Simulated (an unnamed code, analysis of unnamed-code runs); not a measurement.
## Capture and optical transitions at V_O (F centre) in Li2O (Fm-3m) (+1/0)

Aim: the energy curves of two charge states of V_O (F centre) in Li2O (Fm-3m) along the line between their structures, and what follows for transitions and capture. Model: a cell of 96 host atoms with 1 O taken out, both states relaxed beforehand.

Main program and level: unnamed code; plane-wave PAW DFT, PBEsol; two charge states of a defect supercell on the line between their minima, with what follows for optical transitions and capture.

### Step 1. Set-up

The cell holds 95 atoms: 64 Li and 31 O. Its edges and angles: a = 9.160 Å, b = 9.160 Å, c = 9.160 Å, α = 90.0°, β = 90.0°, γ = 90.0°. It derives from Li2O (space group Fm-3m). Nearest the centre at fractional (0.500, 0.500, 0.500): Li54 at 2.07 Å, Li73 at 2.07 Å, Li62 at 2.07 Å, Li89 at 2.07 Å, Li20 at 2.07 Å, Li4 at 2.07 Å, Li39 at 2.08 Å, Li31 at 2.08 Å.

The host's dielectric constants go in as inputs: 2.93 for the electrons alone, 6.74 with the ions, computed on the host (DFPT, PBEsol, on the LDA cell), and a cell off the functional's own equilibrium shifts the ionic part.

The cell's shortest repeat is 9.2 Å.

Found beforehand by place-levels on the two relaxed states: the level (+1/0) lies 2.38 eV above the valence top of a gap of 4.88 eV (PBEsol).

### Step 2. Charge 0 at its own minimum

This point is the zero of the line: the relaxed structure of the state that holds the electron.

Input file cc1.q0.l0/input.yaml:

```yaml
crystal:
  lattice:
    - [9.1597744, 0.0, 0.0]
    - [0.0, 9.1597744, 0.0]
    - [0.0, 0.0, 9.1597744]
  atoms:
    - { symbol: Li, position: [0.12415549631, 0.12474300511, 0.37499144346] }
    - { symbol: Li, position: [0.12412722314, 0.37505071569, 0.12488735287] }
[... 1 atom line left out ...]
    - { symbol: Li, position: [0.36884651609, 0.36953664533, 0.3693702025] }
[... 2 atom lines left out ...]
    - { symbol: Li, position: [0.37466412911, 0.12413569399, 0.37520494285] }
    - { symbol: Li, position: [0.37455912794, 0.37552774917, 0.12409677471] }
[... 6 atom lines left out ...]
    - { symbol: Li, position: [0.37450928838, 0.12430521504, 0.62478242352] }
[... 4 atom lines left out ...]
    - { symbol: Li, position: [0.3690283253, 0.36960800887, 0.63065270555] }
[... 3 atom lines left out ...]
    - { symbol: O, position: [0.24809523388, 0.24883973853, 0.50007464328] }
[... 2 atom lines left out ...]
    - { symbol: Li, position: [0.37487157765, 0.62514231821, 0.12412389644] }
[... 3 atom lines left out ...]
    - { symbol: Li, position: [0.36855400123, 0.63070904169, 0.3694147267] }
[... 3 atom lines left out ...]
    - { symbol: O, position: [0.24800635263, 0.5001896054, 0.24862743942] }
[... 3 atom lines left out ...]
    - { symbol: Li, position: [0.36892743182, 0.63088063283, 0.6306620431] }
[... 3 atom lines left out ...]
    - { symbol: Li, position: [0.37470297989, 0.62464465656, 0.87602913515] }
[... 3 atom lines left out ...]
    - { symbol: O, position: [0.24811370721, 0.50007812024, 0.75145887635] }
    - { symbol: O, position: [0.24806484395, 0.75153167774, 0.50009604817] }
    - { symbol: Li, position: [0.62426101326, 0.12448898963, 0.37524211293] }
    - { symbol: Li, position: [0.62413907103, 0.37505221577, 0.12401390594] }
[... 1 atom line left out ...]
    - { symbol: Li, position: [0.87551684024, 0.37533238106, 0.37511578774] }
[... 1 atom line left out ...]
    - { symbol: Li, position: [0.6300970617, 0.36983929719, 0.369400134] }
[... 3 atom lines left out ...]
    - { symbol: O, position: [0.49938283731, 0.24878020305, 0.24858648617] }
[... 3 atom lines left out ...]
    - { symbol: Li, position: [0.63023911288, 0.36937840768, 0.63055830771] }
[... 2 atom lines left out ...]
    - { symbol: Li, position: [0.62413496093, 0.12403363509, 0.6249712842] }
    - { symbol: Li, position: [0.6243847004, 0.3754661195, 0.87594946814] }
[... 1 atom line left out ...]
    - { symbol: Li, position: [0.87560728288, 0.37529891485, 0.6247199834] }
[... 1 atom line left out ...]
    - { symbol: O, position: [0.4995256135, 0.24870394968, 0.75144956022] }
[... 1 atom line left out ...]
    - { symbol: O, position: [0.7509022487, 0.24877076634, 0.50003616393] }
    - { symbol: Li, position: [0.62977001815, 0.63089142795, 0.36974236566] }
[... 3 atom lines left out ...]
    - { symbol: Li, position: [0.6245260505, 0.62465980128, 0.12438737929] }
[... 1 atom line left out ...]
    - { symbol: Li, position: [0.87520181108, 0.62495361505, 0.37506177955] }
[... 2 atom lines left out ...]
    - { symbol: O, position: [0.4993917637, 0.75159269186, 0.24879350652] }
    - { symbol: O, position: [0.75084122644, 0.50010687506, 0.24867858113] }
[... 2 atom lines left out ...]
    - { symbol: Li, position: [0.62427480431, 0.87598609564, 0.62471501728] }
    - { symbol: Li, position: [0.87563763134, 0.62495062366, 0.62467589537] }
[... 1 atom line left out ...]
    - { symbol: Li, position: [0.63028933973, 0.63062967863, 0.63094128428] }
[... 3 atom lines left out ...]
    - { symbol: O, position: [0.49952827851, 0.75153917854, 0.75144524221] }
    - { symbol: O, position: [0.7509813677, 0.50005571897, 0.75142220609] }
    - { symbol: O, position: [0.75080123396, 0.75156997243, 0.50010843221] }
  host:
    repeats: [2, 2, 2]
    atoms:
      - { symbol: Li, position: [0.25, 0.25, 0.75] }
      - { symbol: Li, position: [0.25, 0.75, 0.25] }
      # ... 10 more atoms of the perfect host
basis:
  ecutwfc: 420
  xc_grid: 2
hamiltonian:
  xc: pbesol
kpoints:
  mp_grid: { grid: [1, 1, 1] }
scf:
  occupations: { method: fermi_dirac, width: 0.01 }
  max_iter: 100
output:
  forces: true
  charged_corrections:
    epsilon: 2.93
    static_epsilon: 6.74
    defect_position: [0.5, 0.5, 0.5]
  eigenvalues: true
checkpoint:
  read: "../q0.relax_smeared.run"
  write: "../cc1.q0.l0.run"
  compress: false
  write_wavefunctions: false
  write_every: 100000
```

The run is started by

```sh
$ dft run input.yaml --threads 4 --pin off --max-ram 7536MiB --backend cpu --events-out ev --progress --plain --runs-dir out
```

Numbers of over 12 decimals in the logs are rounded to 6 here.

What it wrote:

```text
[... repeated set-up lines and file paths are left out, and long positions are rounded to six places ...]
Engine: dft, aarch64-unknown-linux-gnu
Pseudopotentials: kind: paw
Pseudopotential: Li, paw, valence charge 3, recommended cutoff 420 eV (normal), Li.paw
Pseudopotential: O, paw, valence charge 6, recommended cutoff 420 eV (normal), O.paw
Functional definition: PBEsol
  exchange = pbesol_x
  correlation = pbesol_c
Crystal: 95 atoms, lattice volume = 768.519 Å³
Basis set: ecut = 420 eV, 15155 PW (Γ), exchange–correlation on 128×128×128 points (8 copies of the dense FFT grid, shifted against one another)
Bands: 284, of which v1, the nominal top of the filled ones, is band 189 counted from 1 (188 counted from 0)
Symmetry: 1 space group operations
Space group: P1 (ITA 1), of the structure as read, at distance tolerance 9.2e-5 Å
k-points: 1
Non-local potential: Li, projectors of the file, l = 0: 3, l = 1: 2, l = 2: 1
Non-local potential: O, projectors of the file, l = 0: 2, l = 1: 2, l = 2: 1
PAW form: soft (Blöchl's): semilocal exchange-correlation on the pseudo side does not see the compensation charge
PAW frozen core: O, regenerated for the run's functional, and the local potential with it (the file was generated under x = pbe(κ = 0.804, μ = 0.219515), c = pbe(β = 0.066725))
PAW one-centre angular grid: Li, 110 points (default); XC on 64 Gauss nodes
PAW one-centre angular grid: O, 110 points (default); XC on 64 Gauss nodes
Initial density: read from a saved state, or passed on in memory by an earlier SCF of this step, an earlier step, the calling program or the single point that the run made first
Stability of the state it starts from, as read at its close in the unpolarized treatment: not read negative (Ritz values of 1 − χ₀K, real part plus size of imaginary part, from 1.1 to 2.1, by its mixing steps under no symmetry)
Initial wavefunctions: those read from a saved state, or passed on in memory by an earlier step or the calling program
Functional: x = pbesol(κ = 0.804, μ = 0.123457), c = pbesol(β = 0.046)
SCF iter   1: F=—  HF=-30471.170961 eV  |F-HF|=—  |Δ(HF+E_count)|=         —  Δρ=1.24e-8  dr2=1.55e-12  ethr=1.00e-12  ⟨swp⟩=3.0  Hψ=661  notcnv=0
preconditioner: auto → Resta (q_TF=auto, 2.424 Å⁻¹)  ε∞=3.0  [insulator: Δε(μ)=2.340 eV  Ē_g=15.008 eV  σ=0.010 eV  W_gap=1.00  n_scr=178 (ndim 8)  ℏωp=21.2 eV  f_vac=0.000  D(μ)=0.00/eV (n_scr^D=0)  ε∞_Penn≈3.0]
SCF iter   2: F=-30471.170961 eV  HF=-30471.170961 eV  |F-HF|=3.64e-12  |Δ(HF+E_count)|=    0.00e0  Δρ=7.43e-9  dr2=7.28e-13  ethr=1.00e-12  ⟨swp⟩=1.0  Hψ=288  notcnv=0
SCF 1 converged in 2 iterations: F = -30471.170961 eV  dr2 = 7.28e-13
  greatest PAW one-centre occupation: 1.000 electrons in one spin orbital (limit 2), on the Li atom at site 37 (counted from 0), in its partial waves of l = 0
SCF converged after 2 iterations
Free energy (F): -30471.170961 eV
Harris-Foulkes:  -30471.170961 eV  (|F-HF|=3.64e-12)
Internal energy: -30471.170961 eV  (E = F + TS)
E sigma→0 (E₀):  -30471.170961 eV
Fermi energy:    6.629805 eV
--- Per-component energies (eV) ---
  E_band       = -5463.368334
  E_kinetic    = 6942.227099
  E_local      = -18054.741581  (includes V_loc(G=0)·N_el)
  E_nonlocal   = -610.190771
  E_hartree    = 5993.028964
  E_xc         = -3005.885035
  E_vxc        = -3870.916778  (∫ρ·V_xc dr)
  E_paw        = -5980.623362  (= ΣΔE_a)
  E_vpaw       = -1855.883877  (= ΣTr[D̂ρ^β])
  E_aug_tail   = 0.079668  (compensation charges beyond the density's cutoff)
  E_ewald      = -15756.159869
  E_core_change = 1.093925  (= ΣΔE_core)
  E_smearing   = -0.000000  (= −TS)
  E_closure    = 0.000000  (closes the sum)
  Σ components = -30471.170961   (vs F -30471.170961, Δ=0.00e0)
--- Forces (eV/Å), atoms counted from 1 ---
  atom   1  Li     0.00168978     0.00490935     0.00071005
  atom   2  Li    -0.00010773     0.00109964    -0.00210297
  [... 1 atom left out ...]
  atom   4  Li     0.00050152    -0.00174304     0.00219343
  [... 15 atoms left out ...]
  atom  20  Li    -0.00373949     0.00136785    -0.00002243
  [... 10 atoms left out ...]
  atom  31  Li     0.00385889     0.00303929     0.00138641
  [... 7 atoms left out ...]
  atom  39  Li     0.00195170    -0.00051797     0.00053048
  [... 14 atoms left out ...]
  atom  54  Li     0.00014496    -0.00832798    -0.00056282
  [... 7 atoms left out ...]
  atom  62  Li    -0.00006857     0.00178020     0.00450152
  [... 9 atoms left out ...]
  atom  72  O     -0.00284822    -0.00124715    -0.00097982
  atom  73  Li     0.00444206     0.00153092    -0.00274793
  [... 9 atoms left out ...]
  atom  83  O     -0.00072505     0.00200578    -0.00104994
  [... 5 atoms left out ...]
  atom  89  Li    -0.00383560     0.00281991    -0.00164497
  [... 6 atoms left out ...]
  max |Σ_I F_I| component: 1.78e-6 eV/Å
--- Band table (eV) ---
  k-point 0: bands = ["-39.3539", "-39.2886", "-39.2878", "-39.2831", [... 276 left out ...] "16.3740", "16.4307", "16.4312", "16.4316"]
```

It took 3.9 s on 4 threads of Arm Neoverse V1, shared host; peak memory 0.91 GiB.

### Step 3. The two energy curves

To see how much energy the lattice takes up, both states are solved on one line of structures that joins their minima and runs past them.

Structures on the straight line R(λ) = R₀ + λ (R₁ − R₀), with the centre of mass held: λ = 0 is the minimum of charge 0, λ = 1 that of charge +1. Each run starts from a saved state.

One of them, charge +1, moment 1, at λ = -1:

The input cc1.qp1_M1.lm1/input.yaml repeats cc1.q0.l0/input.yaml but for the atoms, which stand at λ = -1, and these sections:

```yaml
total_charge: 1
magnetization:
  spin_polarized: true
  initial_magnetization: 1
  spin_locking: { lock_magnetization: hard }
output:
  forces: true
  charged_corrections:
    epsilon: 2.93
    static_epsilon: 6.74
    defect_position: [0.5, 0.5, 0.5]
checkpoint:
  read: "../qp1_M1.relax_smeared.run"
  write: "../cc1.qp1_M1.lm1.run"
  compress: false
  write_wavefunctions: false
  write_every: 100000
```

What it wrote:

```text
[...]
Warning: checkpoint.read: the run can stay near the saved state's solution: 95 site(s) moved relative to the saved geometry (max |Δs| = 1.212e-2 fractional); [...]
[...]
Crystal: 95 atoms, lattice volume = 768.519 Å³
Basis set: ecut = 420 eV, 15155 PW (Γ), exchange–correlation on 128×128×128 points (8 copies of the dense FFT grid, shifted against one another)
[...]
E_corr1          = +0.761157  (monopole, q²α_M/2εL)
  F Makov-Payne    = n/a  (the rows are of the electrons' constant alone; dft place-levels tells what screens the charge)
  no potential alignment in this run, which stands beside a crystal: run the host's input off dft write-host-input, and read the two finished runs by dft place-levels (neither reads a slab, a wire or a sheet, whose cell leaves a vacuum)
--- Band table (eV) ---
[...]
[key lines of the parts left out:]
SCF converged after 10 iterations
Magnetization: 1.0000 μB (189.0000 up, 188.0000 down)
Free energy (F): -30475.113822 eV
Fermi energy:    3.659715 (↑ 5.114676, ↓ 3.657101) eV
```

The job ended after 27 s (4 threads; peak memory 1.5 GiB).

One of them, charge 0, at λ = -1:

The input cc1.q0.lm1/input.yaml has the atoms of cc1.qp1_M1.lm1/input.yaml; these sections differ:

```yaml
checkpoint:
  read: "../q0.relax_smeared.run"
  write: "../cc1.q0.lm1.run"
  compress: false
  write_wavefunctions: false
  write_every: 100000
```

Left out against it: total_charge and magnetization.

What it wrote:

```text
[...]
Crystal: 95 atoms, lattice volume = 768.519 Å³
Basis set: ecut = 420 eV, 15155 PW (Γ), exchange–correlation on 128×128×128 points (8 copies of the dense FFT grid, shifted against one another)
Bands: 284, of which v1, the nominal top of the filled ones, is band 189 counted from 1 (188 counted from 0)
Symmetry: 1 space group operations
[...]
k-points: 1
[...]
[... 7 atoms left out ...]
  atom  62  Li     0.42880356    -0.42644266     0.43448060
  [... 9 atoms left out ...]
  atom  72  O     -0.46854064     0.46000256     0.00198400
  atom  73  Li     0.43282998     0.43789736    -0.42999457
  [... 9 atoms left out ...]
  atom  83  O     -0.46164109    -0.00187274     0.45851030
  [... 5 atoms left out ...]
  atom  89  Li     0.42007777     0.42987207     0.42691310
  [... 6 atoms left out ...]
  max |Σ_I F_I| component: 4.23e-6 eV/Å
--- Band table (eV) ---
[...]
[key lines of the parts left out:]
SCF converged after 7 iterations
Free energy (F): -30470.767101 eV
Fermi energy:    6.224829 eV
```

It took 9.6 s on 4 threads; peak memory 0.93 GiB; 35 s of CPU time.

All points, each state counted from its own lowest energy (eV):

```csv
λ,Q (amu½ Å),"charge +1, moment 1",charge 0
-1,-0.796,1.6440,0.4039
-0.5,-0.398,0.9206,0.1000
0,0.000,0.4067,0.0000
0.25,0.199,0.2279,0.0241
0.5,0.398,0.1008,0.0962
0.75,0.597,0.0250,0.2149
1,0.796,0.0000,0.3785
1.5,1.194,0.0994,0.8334
2,1.591,0.3920,1.4436
```

The 18 points took 4.7 min together, 10 s each at the median.

On a common scale the upper curve is charge +1 with an electron at the conduction bottom, so its minimum is set 2.50 eV (gap less level) over that of charge 0.

### Step 4. Analysis of the line

Each curve is fitted by a parabola E = ½ Ω² Q² through its own minimum; ħΩ is the phonon energy of the one effective mode and S = relaxation energy / ħΩ its Huang–Rhys factor.

ΔQ = 0.796 amu½ Å, ΔR = 0.274 Å, so the mode's mass is 8.4 amu.

```csv
state,ħΩ (meV),relaxation energy (eV),S,largest miss of the parabola (meV)
"charge +1, moment 1",73.5,0.407,5.53,17.5
charge 0,69.5,0.378,5.44,37.9
```

Move from the lower to the upper state's minimum by atom:

```csv
atom,x (Å),y (Å),z (Å),size
Li73,0.0510,0.0470,-0.0510,0.0861
Li54,0.0480,-0.0520,-0.0480,0.0855
Li20,-0.0500,-0.0490,0.0490,0.0855
Li4,-0.0480,-0.0490,-0.0480,0.0837
Li62,0.0470,-0.0480,0.0500,0.0837
Li39,-0.0490,0.0470,0.0480,0.0832
Li31,-0.0460,0.0490,-0.0490,0.0832
Li89,0.0470,0.0490,0.0460,0.0820
O35,0.0220,-0.0010,0.0220,0.0311
O94,-0.0220,0.0000,-0.0210,0.0304
O93,0.0000,-0.0220,-0.0210,0.0304
O58,0.0010,0.0210,0.0220,0.0304
```

### Step 5. Vertical changes of charge, corrected

In an optical transition the ions can't follow, so only the electrons screen the change of charge; place-levels corrects the end points with that in mind.

Input file cc1.vertical.yaml:

```yaml
host:
  run: host.point.run
  levels_from: { run: edges.point.run }
states: [qp1_M1.point.run, q0.point.run]
geometry_from:
  qp1_M1.point.run: qp1_M1.relax_smeared.run
  q0.point.run: q0.relax_smeared.run
  cc1.qp1_M1.l1.run: qp1_M1.relax_smeared.run
  cc1.q0.l0.run: q0.relax_smeared.run
chemical_potentials:
  O:
    energy: -558.282649
    dataset: "<sha256 of the dataset>"
epsilon: 2.93
static_epsilon: 6.74
vertical:
  - { from: cc1.qp1_M1.l1.run, to: cc1.q0.l1.run, alignment: { sites: { defect_position: [0.5, 0.5, 0.5] } } }
  - { from: cc1.q0.l0.run, to: cc1.qp1_M1.l0.run, alignment: { sites: { defect_position: [0.5, 0.5, 0.5] } } }
```

The run is started by

```sh
$ dft place-levels cc1.vertical.yaml -- --threads 4 --pin off --max-ram 7536MiB
```

What it wrote:

```text
[...]
(+1/0) 2.378 eV above the valence edge, 2.501 eV under the conduction edge
formation energy of charge +1: +4.134 eV with the Fermi level at the valence edge
formation energy of charge 0: +6.512 eV with the Fermi level at the valence edge
vertical +1 to 0: -1.731 eV against the conduction edge, +3.148 eV against the valence edge
  from vertical[0].from (cc1.qp1_M1.l1.run) to vertical[0].to (cc1.q0.l1.run): correction +0.174 eV (with +0.000 eV of the moments' energy among images, +0.000 omitted), at epsilon 2.93, the first's at 6.74; [...]
  one-particle level at charge +1: +2.488 eV over the valence edge, correction -0.518 eV
  of that level: its mesh has one k-point along a cell vector, or a list of points, so that it can be tenths of an eV off: output.eigenstates.nscf_kmesh removes part of the error, and two divisions an axis in kpoints.mp_grid remove most of it
  one-particle level at charge 0: +4.003 eV over the valence edge, correction +0.867 eV
[...]
vertical 0 to +1: +3.311 eV against the conduction edge, -1.568 eV against the valence edge
[...]
charge 0: +0.000 eV for its dipole among its images, +0.000 omitted
  of states[0] (qp1_M1.point.run): how wide its charge is, is not read beside other atoms or cores, and a band state would take no correction. [...]
  of states[1] (q0.point.run): its only k-point is the zone centre, where a defect's energies can be off by tenths of an eV or more: see "From the zone centre to a mesh" in the quickstart
  of vertical[0].from (cc1.qp1_M1.l1.run): its only k-point is the zone centre, where a defect's energies can be off by tenths of an eV or more: see "From the zone centre to a mesh" in the quickstart
  of vertical[0].to (cc1.q0.l1.run): its only k-point is the zone centre, where a defect's energies can be off by tenths of an eV or more: see "From the zone centre to a mesh" in the quickstart
  of vertical[1].from (cc1.q0.l0.run): its only k-point is the zone centre, where a defect's energies can be off by tenths of an eV or more: see "From the zone centre to a mesh" in the quickstart
  of vertical[1].to (cc1.qp1_M1.l0.run): its only k-point is the zone centre, where a defect's energies can be off by tenths of an eV or more: see "From the zone centre to a mesh" in the quickstart
```

Wall time 0.41 s (4 threads).

Vertical changes of charge, corrected (eV). The first two columns give the cost with the electron taken from or given to that edge; the vertical level is the first column, with its sign turned where an electron leaves. One-particle levels count from the valence top, with their correction in brackets; a star marks one that the program finds not clear of the host's bands.

```csv
charges,"cost, electron at the valence top","cost, electron at the conduction bottom",correction,"one-particle level, first charge",second charge
+1 to 0,3.15,-1.73,0.17,2.49 (-0.52),4.00 (+0.87)
0 to +1,-1.57,3.31,0.62,2.56 (+0.09),0.82 (-1.33)
```

(Continued in part 2 of 2.)

[Logs are printed without paths, hosts, clocks, repeated set-up lines and the standing remarks that a program may print on its own settings, such as how far it seeks lower states.]

[Hosts, paths, dates, database ids (printed as entryN), source tags and the programs' standing remarks are cut or masked in the printed files.]

[For some hosts the program warned that the k-mesh of the response run may be too coarse for force constants and the static dielectric constant; such warnings are not shown here.]
